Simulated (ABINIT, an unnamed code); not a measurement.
## CsI (Pm-3m): Raman and infrared activity

Wanted: vibrational spectra of CsI (Pm-3m) from linear and non-linear response.

Calculated with ABINIT 10.8.3; DFT LDA, scalar-relativistic, plane waves, PseudoDojo norm-conserving pseudopotentials.

**1. The starting structure**

It takes space group Pm-3m (No. 221, cubic). Conventional cell: a = 4.400 Å, b = 4.400 Å, c = 4.400 Å, α = 90.00°, β = 90.00°, γ = 90.00°. Nearest to Cs lie 8 I at 3.81 Å. I has 8 Cs at 3.81 Å nearest. Farther neighbours and most contacts between anions are not listed.

Coordinates:

```cif
data_structure
_symmetry_space_group_name_H-M 'P 1'
_symmetry_Int_Tables_number 1
_cell_length_a 4.3996
_cell_length_b 4.3996
_cell_length_c 4.3996
_cell_angle_alpha 90.000
_cell_angle_beta 90.000
_cell_angle_gamma 90.000
_cell_volume 85.16
loop_
_atom_site_label
_atom_site_type_symbol
_atom_site_fract_x
_atom_site_fract_y
_atom_site_fract_z
_atom_site_occupancy
Cs1 Cs 0.00000 0.00000 0.00000 1
I2 I 0.50000 0.50000 0.50000 1
```

**2. Relaxing the cell and atoms**

The harmonic expansion needs vanishing forces, and a free crystal bears no stress, so cell and atoms are brought to rest. Stress is more sensitive to the basis than forces are: the last 3 Ha under the cutoff are smoothed with ecutsm, and the cutoff is raised above that of the later runs.

The starting cell comes from a relaxation made beforehand in the unnamed code (LDA, PseudoDojo NC).

Contents of relax.abi:

```
# relaxation
ionmov 2
optcell 2
dilatmx 1.08
ntime 40
tolmxf 1.0d-05
tolvrs 1.0d-14
prtwf 0
prtden 0
chksymtnons 0

# basis, mesh and filling
ecut 39.0
ecutsm 3.0
ngkpt 6 6 6
nshiftk 1
shiftk 0.0 0.0 0.0
istwfk *1
occopt 1
nband 8
nstep 100
diemac 9.0
prtebands 0
prtgsr 0

# cell and atoms
acell 8.314008366 8.314008366 8.314008366
rprim 
    1.0 0.0 0.0
    0.0 1.0 0.0
    0.0 0.0 1.0
ntypat 2
znucl 55 53
natom 2
typat 1 2
xred 
    0.0 0.0 0.0
    0.5 0.5 0.5
pp_dirpath "./pseudo"
pseudos "Cs.upf, I.upf"
```

The run is started by

```sh
$ OMP_NUM_THREADS=1 mpirun -n 4 abinit relax.abi > relax.log
```

Numbers of over 12 decimals in the logs are rounded to 6 here.

relax.abo, the main output file:

```text
[banners, grids, parts of the stress and lines that vanish by symmetry left out]
- input  file    -> relax.abi
- output file    -> relax.abo
- root for input  files -> relaxi
[...]
Symmetries : space group Pm -3 m (#221); Bravais cP (primitive cubic)
[...]
mpw =        8480          nfft =      157464          nkpt =          20
[...]
== DATASET  1 ==================================================================
[...]
cutoff_energies: {ecut:  39.0, pawecutdg:  -1.0, }
[...]
ETOT  1  -36.560050052286    -3.656E+01 1.911E-02 9.072E+01
 ETOT  2  -36.569883544746    -9.833E-03 1.302E-05 1.443E+00
 ETOT  3  -36.569958901173    -7.536E-05 1.004E-06 1.799E-01
 ETOT  4  -36.569964315496    -5.414E-06 2.218E-07 2.569E-03
 ETOT  5  -36.569964471380    -1.559E-07 2.207E-08 1.812E-05
[...]
At SCF step   14       vres2   =  5.46E-16 < tolvrs=  1.00E-14 =>converged.
[...]
sigma(1 1)= -3.96514421E-07  sigma(3 2)=  0.00000000E+00
  sigma(2 2)= -3.96514421E-07  sigma(3 1)=  0.00000000E+00
  sigma(3 3)= -3.96514421E-07  sigma(2 1)=  0.00000000E+00
[...]
convergence: {deltae: -2.913E-13, res2:  5.464E-16, residm:  1.374E-16, diffor: null, }
etotal    :  -3.65699645E+01
[...]
ETOT  1  -36.569964486784    -3.657E+01 7.593E-13 1.008E-05
[...]
At SCF step    8       vres2   =  6.87E-16 < tolvrs=  1.00E-14 =>converged.
[...]
sigma(1 1)= -3.75842921E-07  sigma(3 2)=  0.00000000E+00
  sigma(2 2)= -3.75842921E-07  sigma(3 1)=  0.00000000E+00
  sigma(3 3)= -3.75842921E-07  sigma(2 1)=  0.00000000E+00
[...]
convergence: {deltae: -1.279E-12, res2:  6.865E-16, residm:  5.445E-19, diffor: null, }
etotal    :  -3.65699645E+01
[...]
ETOT  1  -36.569964394208    -3.657E+01 7.736E-11 3.339E-03
[...]
ETOT  9  -36.569964557570    -5.755E-13 1.811E-17 7.192E-14
 ETOT 10  -36.569964557571    -1.478E-12 1.718E-18 4.938E-15
 At SCF step   10       vres2   =  4.94E-15 < tolvrs=  1.00E-14 =>converged.
[...]
sigma(1 1)= -4.54294670E-10  sigma(3 2)=  0.00000000E+00
  sigma(2 2)= -4.54294670E-10  sigma(3 1)=  0.00000000E+00
  sigma(3 3)= -4.54294669E-10  sigma(2 1)=  0.00000000E+00
[...]
convergence: {deltae: -1.478E-12, res2:  4.938E-15, residm:  1.718E-18, diffor: null, }
etotal    :  -3.65699646E+01
[...]
At Broyd/MD step   3, gradients are converged :
[...]
sigma(1 1)= -4.54294670E-10  sigma(3 2)=  0.00000000E+00
  sigma(2 2)= -4.54294670E-10  sigma(3 1)=  0.00000000E+00
  sigma(3 3)= -4.54294669E-10  sigma(2 1)=  0.00000000E+00
[...]
- sigma(1 1)= -1.33658106E-05  sigma(3 2)=  0.00000000E+00
- sigma(2 2)= -1.33658107E-05  sigma(3 1)=  0.00000000E+00
- sigma(3 3)= -1.33658106E-05  sigma(2 1)=  0.00000000E+00
[...]
fcart     -0.0000000000E+00 -0.0000000000E+00 -0.0000000000E+00
           strten     -4.5429466959E-10 -4.5429467024E-10 -4.5429466937E-10
================================================================================

[key lines of the parts left out:]
pressure_GPa:   1.3366E-05
Total energy (etotal) [Ha]= -3.65699645575715E+01
```

Run time: 50 s. Hardware: 4 MPI ranks of Intel Xeon at 2.70GHz, shared host.

Little changed from the start: no atom moved by 0.005 Å and no cell edge by 0.1 %.

Numbers from this step:

| Quantity | Value |
| --- | --- |
| volume per atom | 42.61 Å³ |
| pressure | 1.34e-5 GPa |

**3. Self-consistent run for the response**

First-order wavefunctions inherit every error of the ground state, hence the very tight tolvrs. The mesh is shifted off Γ, since shifted meshes converge sums over the zone faster.

Contents of gs.abi:

```
# ground state
tolvrs 1.0d-16
prtden 1
prtwf 1

# basis, mesh and filling
ecut 31.0
ngkpt 6 6 6
nshiftk 1
shiftk 0.5 0.5 0.5
istwfk *1
occopt 1
nband 8
nstep 100
diemac 9.0
prtebands 0
prtgsr 0

# cell and atoms
acell 8.315906643 8.315906643 8.315906643
rprim 
    1.0 0.0 0.0
    0.0 1.0 0.0
    0.0 0.0 1.0
ntypat 2
znucl 55 53
natom 2
typat 1 2
xred 
    0.0 0.0 0.0
    0.5 0.5 0.5
pp_dirpath "./pseudo"
pseudos "Cs.upf, I.upf"
```

The run is started by

```sh
$ OMP_NUM_THREADS=1 mpirun -n 4 abinit gs.abi > gs.log
```

gs.abo, the main output file:

```text
[banners, grids, parts of the stress and lines that vanish by symmetry left out]
- input  file    -> gs.abi
- output file    -> gs.abo
- root for input  files -> gsi
[...]
Symmetries : space group Pm -3 m (#221); Bravais cP (primitive cubic)
[...]
mpw =        4749          nfft =       91125          nkpt =          10
[...]
== DATASET  1 ==================================================================
[...]
cutoff_energies: {ecut:  31.0, pawecutdg:  -1.0, }
[...]
ETOT  1  -36.560517189295    -3.656E+01 9.698E-03 5.139E+01
 ETOT  2  -36.569820782462    -9.304E-03 7.617E-06 6.926E-01
 ETOT  3  -36.569871763444    -5.098E-05 6.924E-07 8.267E-02
 ETOT  4  -36.569876014175    -4.251E-06 1.495E-07 8.947E-04
 ETOT  5  -36.569876135827    -1.217E-07 1.282E-08 3.121E-05
[...]
ETOT 16  -36.569876147495    -2.089E-12 5.675E-19 7.386E-15
 ETOT 17  -36.569876147493     2.103E-12 8.508E-21 7.491E-17
 At SCF step   17       vres2   =  7.49E-17 < tolvrs=  1.00E-16 =>converged.
[...]
sigma(1 1)=  2.13437814E-06  sigma(3 2)=  0.00000000E+00
  sigma(2 2)=  2.13437814E-06  sigma(3 1)=  0.00000000E+00
  sigma(3 3)=  2.13437814E-06  sigma(2 1)=  0.00000000E+00
[...]
convergence: {deltae:  2.103E-12, res2:  7.491E-17, residm:  8.508E-21, diffor: null, }
etotal    :  -3.65698761E+01
[...]
sigma(1 1)=  2.13437814E-06  sigma(3 2)=  0.00000000E+00
  sigma(2 2)=  2.13437814E-06  sigma(3 1)=  0.00000000E+00
  sigma(3 3)=  2.13437814E-06  sigma(2 1)=  0.00000000E+00
[...]
- sigma(1 1)=  6.27955729E-02  sigma(3 2)=  0.00000000E+00
- sigma(2 2)=  6.27955729E-02  sigma(3 1)=  0.00000000E+00
- sigma(3 3)=  6.27955729E-02  sigma(2 1)=  0.00000000E+00
[...]
fcart     -0.0000000000E+00 -0.0000000000E+00 -0.0000000000E+00
           strten      2.1343781398E-06  2.1343781398E-06  2.1343781398E-06
================================================================================

[key lines of the parts left out:]
pressure_GPa:  -6.2796E-02
```

Wall time 11 s (4 MPI ranks); 41 s of CPU time.

Numbers from this step:

```
pressure : -0.06280 GPa
```

The cell stands at -0.063 GPa, close enough for phonons.

**4. Empty bands**

Empty bands on the ground state's density check that the gap assumed so far is there in this cell.

Contents of gap.abi:

```
# empty bands on the ground state's density
iscf -2
getden_filepath "gso_DEN"
tolwfr 1.0d-12
nbdbuf 2
prtwf 0

# basis, mesh and filling
ecut 31.0
ngkpt 6 6 6
nshiftk 1
shiftk 0.0 0.0 0.0
istwfk *1
occopt 1
nband 12
nstep 100
diemac 9.0
prtebands 0
prtgsr 0

# cell and atoms
acell 8.315906643 8.315906643 8.315906643
rprim 
    1.0 0.0 0.0
    0.0 1.0 0.0
    0.0 0.0 1.0
ntypat 2
znucl 55 53
natom 2
typat 1 2
xred 
    0.0 0.0 0.0
    0.5 0.5 0.5
pp_dirpath "./pseudo"
pseudos "Cs.upf, I.upf"
```

The run is started by

```sh
$ OMP_NUM_THREADS=1 mpirun -n 4 abinit gap.abi > gap.log
```

gap.abo, the main output file:

```text
[banners, grids, parts of the stress and lines that vanish by symmetry left out]
- input  file    -> gap.abi
- output file    -> gap.abo
- root for input  files -> gapi
[...]
Symmetries : space group Pm -3 m (#221); Bravais cP (primitive cubic)
[...]
mpw =        4780          nfft =       91125          nkpt =          20
[...]
== DATASET  1 ==================================================================
[...]
cutoff_energies: {ecut:  31.0, pawecutdg:  -1.0, }
[...]
-outvars: echo values of variables after computation
            acell      8.3159066430E+00  8.3159066430E+00  8.3159066430E+00 Bohr
================================================================================
```

It took 12 s on 4 MPI ranks; 47 s of CPU time.

Numbers from this step:

| Property | Result |
| --- | --- |
| gap on the k-mesh | 3.804 eV |

In this cell the gap on the mesh is 3.8 eV, indirect (smallest direct 3.9 eV), so fixed occupations hold.

**5. Zone-centre response**

The derivative of the wavefunctions by k comes first, since the response to a field is built on it; then the field and the displacements that symmetry doesn't supply are solved at q = 0. By the 2n+1 theorem the first-order wavefunctions also give third derivatives: Raman tensors and the non-linear susceptibility.

It reads the wavefunctions written in step 3.

Contents of dfpt_gamma.abi:

```
ndtset 3

# common to the responses
getwfk_filepath "gso_WFK"
kptopt 2
nqpt 1
qpt 0.0 0.0 0.0
asr 0
chneut 0

# d/dk
rfelfd1 2
rfdir1 1 1 1
iscf1 -3
tolwfr1 1.0d-20

# displacements, field
rfphon2 1
rfatpol2 1 2
rfdir2 1 1 1
rfelfd2 3
getddk2 1
tolvrs2 1.0d-10
prepanl2 1
prtden2 1

# third order
optdriver3 5
getden_filepath3 "gso_DEN"
get1den3 2
get1wf3 2
getddk3 1
d3e_pert1_elfd3 1
d3e_pert1_phon3 1
d3e_pert1_atpol3 1 2
d3e_pert1_dir3 1 1 1
d3e_pert2_elfd3 1
d3e_pert2_dir3 1 1 1
d3e_pert3_elfd3 1
d3e_pert3_dir3 1 1 1
usepead3 1
tolvrs3 1.0d-10

# basis, mesh and filling
ecut 31.0
ngkpt 6 6 6
nshiftk 1
shiftk 0.5 0.5 0.5
istwfk *1
occopt 1
nband 8
nstep 100
diemac 9.0
prtebands 0
prtgsr 0

# cell and atoms
acell 8.315906643 8.315906643 8.315906643
rprim 
    1.0 0.0 0.0
    0.0 1.0 0.0
    0.0 0.0 1.0
ntypat 2
znucl 55 53
natom 2
typat 1 2
xred 
    0.0 0.0 0.0
    0.5 0.5 0.5
pp_dirpath "./pseudo"
pseudos "Cs.upf, I.upf"
```

The run is started by

```sh
$ OMP_NUM_THREADS=1 mpirun -n 4 abinit dfpt_gamma.abi > dfpt_gamma.log
```

dfpt_gamma.abo, the main output file:

```text
[banners, grids, parts of the stress and lines that vanish by symmetry left out]
- input  file    -> dfpt_gamma.abi
- output file    -> dfpt_gamma.abo
- root for input  files -> dfpt_gammai
[...]
DATASET    1 : space group Pm -3 m (#221); Bravais cP (primitive cubic)
[...]
nfft =       91125          nkpt =         108
[...]
DATASET    2 : space group Pm -3 m (#221); Bravais cP (primitive cubic)
[...]
nfft =       91125          nkpt =         108
[...]
DATASET    3 : space group Pm -3 m (#221); Bravais cP (primitive cubic)
[...]
mpw =        4749          nfft =       91125          nkpt =         108
[...]
== DATASET  1 ==================================================================
[...]
cutoff_energies: {ecut:  31.0, pawecutdg:  -1.0, }
[...]
- 53.00000   7.00000  180309                  znucl, zion, pspdat
[...]
Perturbation : derivative vs k along direction   1
[...]
-ETOT  1  -10.573662344067     -1.057E+01 2.096E-02 0.000E+00
 ETOT  2  -10.580445430452     -6.783E-03 3.846E-04 0.000E+00
 ETOT  3  -10.580813493495     -3.681E-04 3.432E-05 0.000E+00
 ETOT  4  -10.580844021045     -3.053E-05 3.660E-06 0.000E+00
 ETOT  5  -10.580846917341     -2.896E-06 3.322E-07 0.000E+00
[...]
At SCF step   20   max residual=  9.99E-21 < tolwfr=  1.00E-20 =>converged.
[...]
Perturbation : derivative vs k along direction   2
[...]
-ETOT  1  -10.573690938363     -1.057E+01 1.570E-02 0.000E+00
[...]
At SCF step   20   max residual=  9.99E-21 < tolwfr=  1.00E-20 =>converged.
[...]
Perturbation : derivative vs k along direction   3
[...]
-ETOT  1  -10.573662342336     -1.057E+01 2.096E-02 0.000E+00
[...]
At SCF step   20   max residual=  9.99E-21 < tolwfr=  1.00E-20 =>converged.
[...]
1        1       1.4349151093   -0.0000000000
     1        2       0.0000000000    0.0000000000
     1        3       0.0000000000    0.0000000000
     2        1       0.0000000000    0.0000000000
     2        2       1.4349151092   -0.0000000000
     2        3       0.0000000000    0.0000000000
     3        1       0.0000000000    0.0000000000
     3        2       0.0000000000    0.0000000000
     3        3       1.4349151092   -0.0000000000
[...]
== DATASET  2 ==================================================================
[...]
cutoff_energies: {ecut:  31.0, pawecutdg:  -1.0, }
[...]
Perturbation : displacement of atom   1   along direction   1
[...]
-ETOT  1   1.156222     -6.659E+02 3.193E+00 1.024E+02
[...]
At SCF step   11       vres2   =  6.84E-11 < tolvrs=  1.00E-10 =>converged.
[...]
Perturbation : displacement of atom   2   along direction   1
[...]
-ETOT  1   1.035777     -3.137E+02 3.348E+00 8.098E+02
[...]
At SCF step   12       vres2   =  5.15E-11 < tolvrs=  1.00E-10 =>converged.
[...]
Perturbation : homogeneous electric field along direction   1
[...]
-ETOT  1  -60.258921504079     -6.026E+01 4.328E-01 3.328E+04
[...]
At SCF step   13       vres2   =  4.80E-11 < tolvrs=  1.00E-10 =>converged.
[...]
Perturbation : homogeneous electric field along direction   2
[...]
-ETOT  1  -60.260364930166     -6.026E+01 3.178E-01 3.327E+04
[...]
At SCF step   13       vres2   =  4.85E-11 < tolvrs=  1.00E-10 =>converged.
[...]
Perturbation : homogeneous electric field along direction   3
[...]
-ETOT  1  -60.258921534779     -6.026E+01 4.328E-01 3.328E+04
[...]
ETOT 12  -70.617929567575     -8.131E-11 1.739E-11 3.628E-09
 ETOT 13  -70.617929567584     -8.683E-12 2.227E-12 4.806E-11
 At SCF step   13       vres2   =  4.81E-11 < tolvrs=  1.00E-10 =>converged.
[...]
Dielectric tensor, in cartesian coordinates,
[...]
1    4   1    4         3.7030588504        -0.0000000000
   1    4   2    4        -0.0000000000        -0.0000000000
   1    4   3    4        -0.0000000000        -0.0000000000
   2    4   1    4        -0.0000000000        -0.0000000000
   2    4   2    4         3.7030588504        -0.0000000000
   2    4   3    4        -0.0000000000        -0.0000000000
   3    4   1    4        -0.0000000000        -0.0000000000
   3    4   2    4        -0.0000000000        -0.0000000000
   3    4   3    4         3.7030588504        -0.0000000000
  Effective charges, in cartesian coordinates,
[...]
1    1   1    4         1.3170173069         0.0000000000
   2    1   1    4         0.0000000000         0.0000000000
   3    1   1    4         0.0000000000         0.0000000000
   1    2   1    4        -1.3122854981         0.0000000000
   2    2   1    4         0.0000000000         0.0000000000
[...]
Effective charges, in cartesian coordinates,
[...]
2    4   1    2         0.0000000000         0.0000000000
   3    4   1    2         0.0000000000         0.0000000000
   1    4   2    2         0.0000000000         0.0000000000
   2    4   2    2        -1.3122855638         0.0000000000
   3    4   2    2         0.0000000000         0.0000000000
   1    4   3    2         0.0000000000         0.0000000000
   2    4   3    2         0.0000000000         0.0000000000
   3    4   3    2        -1.3122855638         0.0000000000
  Phonon wavevector (reduced coordinates) :  0.00000  0.00000  0.00000
 Phonon energies in Hartree :
[...]
Phonon frequencies in cm-1    :
- -8.526905E-02 -8.526854E-02 -8.526699E-02  6.842869E+01  6.842869E+01
-  6.842869E+01
  Phonon at Gamma, with non-analyticity in the
[...]
Phonon energies in Hartree :
[...]
Phonon frequencies in cm-1    :
- -8.526905E-02 -8.526854E-02 -1.268435E-02  6.842869E+01  6.842869E+01
-  9.398653E+01
  Phonon at Gamma, with non-analyticity in the
[...]
Phonon energies in Hartree :
[...]
Phonon frequencies in cm-1    :
- -8.526905E-02 -8.526699E-02 -1.269477E-02  6.842869E+01  6.842869E+01
-  9.398653E+01
  Phonon at Gamma, with non-analyticity in the
[...]
Phonon energies in Hartree :
[...]
Phonon frequencies in cm-1    :
- -8.526854E-02 -8.526699E-02 -1.269821E-02  6.842869E+01  6.842869E+01
-  9.398653E+01
[...]
== DATASET  3 ==================================================================
[...]
cutoff_energies: {ecut:  31.0, pawecutdg:  -1.0, }
[...]
1          1       -0.000000000       -0.000000000       -0.000000000
[...]
1          2       -0.000000000       -0.000000000       -0.000000000
[...]
1          3       -0.000000000       -0.000000000       -0.000000000
[...]
2          1       -0.000000000       -0.000000000       -0.000000000
[...]
2          2       -0.000000000       -0.000000000       -0.000000000
[...]
2          3       -0.000000000       -0.000000000       -0.000000000
[...]
strten2     0.0000000000E+00  0.0000000000E+00  0.0000000000E+00
           strten3     0.0000000000E+00  0.0000000000E+00  0.0000000000E+00
================================================================================
```

Elapsed: 8.1 min, on 4 MPI ranks; 32 min of CPU time.

This step gave:

```yaml
miss_of_the_charge_sum_rule: 0.004732 e
largest_acoustic_frequency_at_the_zone_centre_before_the_sum_rule: -0.09 cm⁻¹
highest_optical_zone_centre_mode_no_lo_to_term: 68.43 cm⁻¹
lowest_optical_zone_centre_mode: 68.43 cm⁻¹
mean_high_frequency_dielectric_constant: 3.703
largest_born_charge_in_size_third_of_the_trace: 1.317 e
```

Born charge (rows field, columns displacement), before the sum rule (e), principal values of the symmetric part by kind of site:

```tsv
atom	atoms with these values	low	middle	high	mean
Cs1	1	1.32	1.32	1.32	1.32
I2	1	-1.31	-1.31	-1.31	-1.31
```

In full for Cs1:

```
1.32 0.00 0.00
0.00 1.32 0.00
0.00 0.00 1.32
```

High-frequency dielectric tensor:

```
3.70 0.00 0.00
0.00 3.70 0.00
0.00 0.00 3.70
```

The acoustic modes at Γ come out as far as 0.1 cm⁻¹ from zero, where they should vanish, a small numerical error; the Born charges miss their sum rule by 0.0047 e, which is good.

(Continued in part 2 of 3.)

[Host names and launcher messages were left out of these logs when they were recorded.]

[Logs are printed without paths, hosts, clocks, repeated set-up lines and the standing remarks that a program may print on its own settings, such as how far it seeks lower states.]

[Hosts, paths, dates, database ids (printed as entryN), source tags and the programs' standing remarks are cut or masked in the printed files.]
